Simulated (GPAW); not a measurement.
### Dielectric function and optical constants of BN

Symmetry: P6_3/mmc, No. 194, hexagonal system. Conventional cell: a = 2.498 Å, b = 2.498 Å, c = 6.636 Å, α = 90.00°, β = 90.00°, γ = 120.00°. Nearest to N lie 3 B at 1.44 Å. Nearest to B lie 3 N at 1.44 Å. Farther neighbours and most contacts between anions are not listed.

- method: DFT, PBE, plane-wave PAW (GPAW data sets), scalar-relativistic, RPA, optical limit (and 2 further levels or steps)
- program: GPAW 26.7.0
- settings of one run: response mesh 14×14×5, line width 0.2 eV, local field cutoff 60 eV, cutoff 500 eV, RPA kernel
- cost: 3 runs, 61 s in all on 1 thread of Arm Neoverse V2, shared host (the runs of this entry)
- notes: The database entry behind the starting cell differs from later determinations by our own check (about 0.3 % short, minor phase). The mesh misses the corner K of the hexagonal zone, so gaps read from it can be too wide where band edges lie there. Excitons and phonon-assisted transitions are missing; PBE gaps are as a rule too small, which pulls the onset down and ε∞ up. Distinct maxima of Im ε, read by a parabola through the highest points, lie at 5.57 eV (9.5), 14.15 eV (7.7) and 16.71 eV (4.2) for E ∥ x.
- electronic dielectric constant ε∞, mean over x, y and z (by symmetry where fewer were run) (RPA): 3.93
- main peak of Im epsilon, first axis: 5.57 eV

At this level (PBE, RPA) BN has a mean ε∞ = 3.93 and n = 2.16 at 1550 nm (E ∥ x), and Im ε peaks at 5.6 eV (E ∥ x). On the mesh the gap is 4.24 eV and the least direct gap 4.66 eV, so on this mesh the band edges lie at different points.

**CaO (Lime): optical spectrum from first principles**

It takes space group Fm-3m (No. 225, cubic). The conventional cell has a = 4.813 Å, b = 4.813 Å, c = 4.813 Å, α = 90.00°, β = 90.00°, γ = 90.00°. Nearest to Ca lie 6 O at 2.41 Å. Nearest to O lie 6 Ca at 2.41 Å. Farther neighbours and most contacts between anions are not listed.

```
Ca O
1.0
     0.00000    2.40650    2.40650
     2.40650    0.00000    2.40650
     2.40650    2.40650    0.00000
Ca O
1 1
Cartesian
  0.0000 0.0000 0.0000
  2.4065 2.4065 2.4065
```

| Property | Result |
| --- | --- |
| method | DFT, PBE, plane-wave PAW (GPAW data sets), scalar-relativistic, RPA, optical limit (and 2 further levels or steps) |
| program | GPAW 26.7.0 |
| settings of one run | response mesh 12×12×12, line width 0.15 eV, local field cutoff 60 eV, cutoff 500 eV, RPA kernel |
| cost | 3 runs, 30 s in all on 1 thread of Arm Neoverse V2, shared host (the runs of this entry) |
| notes | In this version of GPAW the matrix elements of the optical limit are incomplete, which can lower ε − 1 by up to a tenth where first-row anions or d states rule, and shift it by more in d metals. Excitons and phonon-assisted transitions are missing; PBE gaps are as a rule too small, which pulls the onset down and ε∞ up. Distinct maxima of Im ε, read by a parabola through the highest points, lie at 8.53 eV (5.3), 9.45 eV (6.2), 15.08 eV (1.5) and 18.71 eV (1.1). |
| electronic dielectric constant ε∞, mean over x, y and z (by symmetry where fewer were run) (RPA) | 3.60 |
| main peak of Im epsilon, first axis | 9.45 eV |
| centre of weight of the strongest loss peak in the window, first axis | 12.2 eV |

At this level (PBE, RPA) CaO has ε∞ = 3.60 and n = 1.91 at 1550 nm, and Im ε peaks at 9.5 eV. On the mesh the gap is 3.69 eV and the least direct gap 4.07 eV, so on this mesh the band edges lie at different points.

### CaF2 (Fluorite): optical spectrum from first principles

Symmetry: Fm-3m, No. 225, cubic system. Conventional cell: a = 5.462 Å, b = 5.462 Å, c = 5.462 Å, α = 90.00°, β = 90.00°, γ = 90.00°. Nearest to Ca lie 8 F at 2.37 Å. Nearest to F lie 4 Ca at 2.37 Å. Farther neighbours and most contacts between anions are not listed.

* method: DFT, PBE, plane-wave PAW (GPAW data sets), scalar-relativistic, RPA, optical limit (and 2 further levels or steps)
* program: GPAW 26.7.0
* settings of one run: response mesh 10×10×10, line width 0.15 eV, local field cutoff 60 eV, cutoff 500 eV, RPA kernel
* cost: 3 runs, 39 s in all on 1 thread of Arm Neoverse V2, shared host (the runs of this entry)
* notes: In this version of GPAW the matrix elements of the optical limit are incomplete, which can lower ε − 1 by up to a tenth where first-row anions or d states rule, and shift it by more in d metals. Excitons and phonon-assisted transitions are missing; PBE gaps are as a rule too small, which pulls the onset down and ε∞ up. Distinct maxima of Im ε, read by a parabola through the highest points, lie at 10.47 eV (4.2) and 17.72 eV (0.66).
* electronic dielectric constant ε∞, mean over x, y and z (by symmetry where fewer were run) (RPA): 2.16
* main peak of Im epsilon, first axis: 10.5 eV
* centre of weight of the strongest loss peak in the window, first axis: 13.2 eV

At this level (PBE, RPA) CaF2 has ε∞ = 2.16 and n = 1.47 at 1550 nm, and Im ε peaks at 10.5 eV. On the mesh the gap is 7.28 eV and the least direct gap 7.53 eV, so on this mesh the band edges lie at different points.

[Machine, clock and banner lines and Python warnings are left out of the logs.]

[Logs are printed without paths, hosts, clocks, repeated set-up lines and the standing remarks that a program may print on its own settings, such as how far it seeks lower states.]

[Hosts, paths, dates, database ids (printed as entryN), source tags and the programs' standing remarks are cut or masked in the printed files.]
